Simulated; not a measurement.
# Ionic dielectric response of Sr₂SeS along the c axis with formal and with Born charges

## Problem

In a static electric field the ions of a polar crystal shift and add to the screening by the electrons. This ionic part matters for the capacitance of a layer and for the binding of carriers to charged defects. Formal charges, such as +2 for Sr, cost nothing to write down, whereas Born effective charges need a response calculation. This problem finds how much the choice matters for Sr₂SeS.

The crystal is an ordered one, with space group R-3m and four atoms in the primitive cell. The starting structure came from the Materials Project, a database of computed crystals, and need not be the stable polymorph. All four atoms lie on threefold axes, and inversion exchanges the two Sr atoms. The field points along c.

| quantity | symbol | value | unit | origin |
| --- | --- | --- | --- | --- |
| volume of the primitive cell | $\Omega$ | 112.50 | Å³ | computed [1] |
| electronic dielectric constant along this axis | $\varepsilon_\infty$ | 5.123 | – | computed [1] |
| transverse frequency of polar mode 1 | $\omega_1$ | 145.2 | cm⁻¹ | computed [1] |
| transverse frequency of polar mode 2 | $\omega_2$ | 208.2 | cm⁻¹ | computed [1] |

[1] Computed: unnamed code, DFT PBEsol, scalar-relativistic, plane waves, PAW.

Constants: $e$ = 1.6022×10⁻¹⁹ C; $u$ = 1.6605×10⁻²⁷ kg; $e^2/4\pi\varepsilon_0$ = 14.4 eV Å; $c$ = 2.9979×10⁸ m/s.

The next table gives the masses, both sets of charges, and the components $e_{\kappa j}$ of the unit eigenvectors of the mass-weighted force-constant matrix. The subscripts distinguish them from the elementary charge $e$.

Atoms of the cell: mass (tabulated), formal charge (formal valence), Born charge along the axis, and the component along the axis of each mode's unit eigenvector of the mass-weighted matrix (computed: unnamed code, DFT PBEsol, scalar-relativistic, plane waves, PAW):

| atom | mass (u) | formal charge | Born charge | e, mode 1 | e, mode 2 |
| --- | --- | --- | --- | --- | --- |
| Sr | 87.62 | 2 | 2.394 | 0.418 | 0.139 |
| Sr | 87.62 | 2 | 2.394 | 0.418 | 0.139 |
| Se | 78.97 | −2 | −2.305 | −0.796 | 0.302 |
| S | 32.06 | −2 | −2.483 | −0.133 | −0.933 |

1. Derive the ionic part of the static dielectric constant from the equations of motion of the ions.
2. Evaluate it with formal charges.
3. Evaluate it with Born charges, and find the total static dielectric constant.
4. Compare both values with the full response calculation, and state what each comparison tests.
5. Find which input limits the accuracy, and how the result scales with it.

## From the force on an ion to the dielectric constant

The Born charge $Z_\kappa e$ is the dipole created per unit shift of atom $\kappa$ at zero macroscopic field. It is also the force on the atom per unit macroscopic field $E$. For small shifts $u_\kappa$ along c,

$$M_\kappa\ddot u_\kappa=-\sum_{\kappa'}\Phi_{\kappa\kappa'}u_{\kappa'}+Z_\kappa eE .$$

The approximations are harmonic forces $\Phi$, a dipole linear in the shifts, and a static lattice as the starting point. The threefold axis keeps shifts along c separate from those across it.

Write $u_\kappa=\sum_j e_{\kappa j}Q_j/\sqrt{M_\kappa}$, where

$$\sum_{\kappa'}\frac{\Phi_{\kappa\kappa'}}{\sqrt{M_\kappa M_{\kappa'}}}\,e_{\kappa'j}=\omega_j^2e_{\kappa j},\qquad \sum_\kappa e_{\kappa i}e_{\kappa j}=\delta_{ij}.$$

Dividing the equation of motion by $\sqrt{M_\kappa}$, multiplying by $e_{\kappa j}$ and summing over the atoms gives

$$\ddot Q_j=-\omega_j^2Q_j+p_jE,\qquad p_j=e\sum_\kappa\frac{Z_\kappa e_{\kappa j}}{\sqrt{M_\kappa}} .$$

In a static field $\ddot Q_j=0$, so $Q_j=p_jE/\omega_j^2$. The ionic dipole of the cell is

$$\sum_\kappa Z_\kappa eu_\kappa=\sum_jp_jQ_j=E\sum_j\frac{p_j^2}{\omega_j^2}.$$

Dividing by $\Omega$ gives the ionic polarization, and dividing that by $\varepsilon_0E$ gives

$$\Delta\varepsilon=\frac{1}{\varepsilon_0\Omega}\sum_j\frac{p_j^2}{\omega_j^2},\qquad \varepsilon_s=\varepsilon_\infty+\Delta\varepsilon .$$

The frequencies are the transverse ones, because $\Phi$ is taken at zero macroscopic field.

Four atoms have four independent motions along c. In one, the two Sr atoms move oppositely, which makes no dipole. Another is the rigid translation, with $e_{\kappa j}\propto\sqrt{M_\kappa}$ and hence $p_j\propto\sum_\kappa Z_\kappa$. This sum vanishes for both sets of charges, so the field does not push the crystal as a whole. The two polar modes of the table remain.

## The unit factor

From here $\omega_j$ is a wavenumber in cm⁻¹, and the angular frequency is $2\pi c\,\omega_j$. With $p_j$ in $e/\sqrt{u}$ and $\Omega$ in Å³,

$$\Delta\varepsilon=\frac{K}{\Omega}\sum_j\frac{p_j^2}{\omega_j^2},\qquad K=\frac{e^2}{\varepsilon_0\,u\,\text{Å}^3(2\pi c)^2}.$$

Since $e^2/\varepsilon_0=4\pi\times14.4$ eV Å, the conversions are $1.6022\times10^{-19}$ J/eV, $10^{-20}$ m²/Å², and $c=2.9979\times10^{10}$ cm/s:

$$K=\frac{4\pi\times14.4\times1.6022\times10^{-19}}{1.6605\times10^{-27}\times10^{-20}\times(2\pi\times2.9979\times10^{10})^2}=4.9210\times10^{7}\ \text{cm}^{-2}\,\text{Å}^3\,u/e^2 .$$

Division by the cell volume gives

$$\frac K\Omega=\frac{4.9210\times10^{7}}{112.50}=4.374\times10^{5}\ \text{cm}^{-2}\,u/e^2 .$$

## Response of ions with formal charges

Point ions that move rigidly carry their static charge with them, so $Z_\kappa$ is then the formal charge. In mode 1 both anions move against Sr, and all terms add:

$$p_1^{\rm f}=2\,\frac{2\times0.418}{\sqrt{87.62}}+\frac{2\times0.796}{\sqrt{78.97}}+\frac{2\times0.133}{\sqrt{32.06}}=0.405\ e/\sqrt u .$$

In mode 2 Se moves with Sr, and its term is subtracted:

$$p_2^{\rm f}=2\,\frac{2\times0.139}{\sqrt{87.62}}-\frac{2\times0.302}{\sqrt{78.97}}+\frac{2\times0.933}{\sqrt{32.06}}=0.321\ e/\sqrt u .$$

The ionic part is therefore

$$\Delta\varepsilon^{\rm f}=4.374\times10^{5}\left(\frac{0.405^2}{145.2^2}+\frac{0.321^2}{208.2^2}\right)$$

$$=4.374\times10^{5}\,(7.780\times10^{-6}+2.377\times10^{-6})=4.44 .$$

## Response of ions with Born charges

The same sums with the Born charges are

$$p_1^{\rm b}=2\,\frac{2.394\times0.418}{\sqrt{87.62}}+\frac{2.305\times0.796}{\sqrt{78.97}}+\frac{2.483\times0.133}{\sqrt{32.06}}=0.479\ e/\sqrt u ,$$

$$p_2^{\rm b}=2\,\frac{2.394\times0.139}{\sqrt{87.62}}-\frac{2.305\times0.302}{\sqrt{78.97}}+\frac{2.483\times0.933}{\sqrt{32.06}}=0.402\ e/\sqrt u .$$

They give

$$\Delta\varepsilon^{\rm b}=4.374\times10^{5}\left(\frac{0.479^2}{145.2^2}+\frac{0.402^2}{208.2^2}\right)$$

$$=4.374\times10^{5}\,(1.088\times10^{-5}+3.728\times10^{-6})=6.39 .$$

Mode 1 supplies about three quarters of this sum, through its larger charge and its lower frequency. The total is

$$\varepsilon_s=5.123+6.39=11.5 .$$

## What the charges account for

The reference is the relaxed-ion response computed with the PBEsol functional, not a measurement. Its settings were these:

The runs behind the computed values (settings):

| task | program | k mesh | cutoff | occupations | volume an atom (Å³) | gap on the mesh (eV) |
| --- | --- | --- | --- | --- | --- | --- |
| phonons by linear response | unnamed code | 9×9×9 | 420 eV | fixed | 28.124 | 2.13 |

| quantity | by hand | reference | unit | hand value less reference |
| --- | --- | --- | --- | --- |
| ionic part with formal charges, against the relaxed-ion response of the full calculation | 4.44 | 6.38 (a) | – | −1.94 (−30 %) |
| ionic part with Born charges, against the same | 6.39 | 6.38 (a) | – | +0.010 (+0.2 %) |

(a) Full calculation, as in [1].

Formal charges miss 30 % of the computed ionic response. Both estimates use the same volume, frequencies and eigenvectors, so the shortfall is shown to come from the charges alone. It is not the error of a complete point-ion model, which would also have its own frequencies and eigenvectors.

The Born charges are larger than the formal ones by about 20 % for Sr, 15 % for Se and 24 % for S. The charge enters squared, which turns these moderate excesses into a large change of the response. Charge flowing along stretched bonds can raise a Born charge, and so can deformation of the electron clouds. The values used here do not separate the two.

The Born-charge result agrees with the reference within rounding. The program sums the same expression from the same quantities, so this agreement checks the hand working and not the physics.

## The limiting input

For the formal-charge estimate the limiting input is the charge itself. At fixed modes, $\Delta\varepsilon$ grows as the square of a common factor on all charges.

For the Born-charge value, taken as a prediction for this crystal, the limiting input is the frequency of mode 1. Its term varies as $1/\omega_1^2$ and makes up three quarters of the sum, so

$$\frac{\delta(\Delta\varepsilon)}{\Delta\varepsilon}\approx-1.5\,\frac{\delta\omega_1}{\omega_1}.$$

An error of roughly 5 % in a soft polar frequency is plausible for this functional. It would change $\Delta\varepsilon$ by 7 to 8 %, or about 0.5. An error in the cell volume acts directly only as $1/\Omega$, but it also shifts the frequencies, which usually matters more.

The static lattice leaves out thermal and zero-point motion. Thermal expansion usually softens such modes and would then raise the response. Holding the cell fixed costs nothing at this order, because a crystal with inversion symmetry has no linear piezoelectric strain.

For fields along c, the ionic contribution is thus 4.44 with formal charges and 6.39 with Born charges. Formal charges give the right order of magnitude here, but a design value needs the Born charges.

Measured cost of this study's runs, whether or not they are used above (PBEsol, Sr2SeS, 4 atoms, k-mesh 9×9×9, cutoff 420 eV), all on 2 threads of Intel Xeon Platinum 8488C (Sapphire Rapids), shared host:

| run | runs | wall time |
| --- | --- | --- |
| cell relaxation | 2 | 10 to 32 s each |
| DFPT phonons | 1 | 5.4 min |
